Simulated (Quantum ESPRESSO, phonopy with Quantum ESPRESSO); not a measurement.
The phonon branches computed for PmS, space group Fm-3m.

Level of theory: DFT PBE, scalar-relativistic, plane waves, PseudoDojo norm-conserving, 4f in core pseudopotentials, in Quantum ESPRESSO 7.5. Run with cutoff 44 Ry, 10×10×10 k-mesh, Marzari-Vanderbilt occupations, smearing width 0.02 Ry, 2×2×2 q-mesh, acoustic sum rule “simple”. The files freeze the 4f shell of Pm into the core, so its moment is left out.

Matdyn.x, sum rule simple. The phonon branches at the labelled points (cm⁻¹):

```tsv
point	branch 1	branch 2	branch 3	branch 4	branch 5	branch 6
Γ	0	0	0	259	259	259
halfway	48	48	103	249	262	262
X	77	77	81	255	255	259
halfway	79	80	83	255	256	261
U	73	86	96	254	257	264
jump to K	73	86	96	254	257	264
halfway	42	78	98	252	259	267
Γ	0	0	0	259	259	259
halfway	53	74	74	258	258	263
L	62	102	102	258	258	271
halfway	70	89	104	254	261	266
W	73	73	108	248	263	263
halfway	75	78	94	252	259	262
X	77	77	81	255	255	259
```

The phonon branches as a text plot (rows in cm⁻¹):

```
    265 |  *******     **************     **********************
    254 |*************************************************  *****
    243 |                                                 **
    231 |
    220 |
    209 |
    198 |
    186 |
    175 |
    164 |
    152 |
    141 |
    130 |
    119 |
    107 |      ***        ******                   **********
     96 |     *   *      *      *              *******       *
     85 |    *     ************* *           **       **      ***
     73 |         ***** ****    ***         *        ************
     62 |   *    *          **    **       * ********
     51 |  *   **             **   *      ***
     40 |     *                 **  *    **
     28 | * **                    ***   **
     17 |  *                        *** *
      6 |**                          ***
         Γ           X  U|K            Γ         L        W     X
```

Question: Describe the result.

With 2 atoms in the cell there are 6 branches, three of them acoustic and zero at Γ. The masses differ by a factor of 4.5 (Pm against S): the 3 top branches, three for each S, split off, and on this path no mode lies between 109 and 248 cm⁻¹. On this path the spectrum ends at 271 cm⁻¹ (at L). No branch goes imaginary on this path.

Measured cost of this study's runs, whether or not they are used above (PBE, PmS, 2 atoms, k-mesh 10×10×10, cutoff 44 Ry), on shared hosts:

| program | run | q-mesh | hardware | wall time |
| --- | --- | --- | --- | --- |
| Quantum ESPRESSO's pw.x | SCF | – | 4 MPI ranks of Intel Xeon Platinum 8488C (Sapphire Rapids) | 5.8 s |
| Quantum ESPRESSO's ph.x | phonons by linear response | 2×2×2 | 4 MPI ranks of Intel Xeon Platinum 8488C (Sapphire Rapids) | 4.3 min |
| Quantum ESPRESSO's matdyn.x | phonon dispersion | 2×2×2 | 1 thread of Intel Xeon Platinum 8488C (Sapphire Rapids) | 0.63 s |

Each time is that of one step. Some steps read the files of earlier runs, which need not all be listed here.

[Host names and launcher messages were left out of these logs when they were recorded.]

[Logs are printed without paths, hosts, clocks, repeated set-up lines and the standing remarks that a program may print on its own settings, such as how far it seeks lower states.]

[Hosts, paths, dates, database ids (printed as entryN), source tags and the programs' standing remarks are cut or masked in the printed files.]
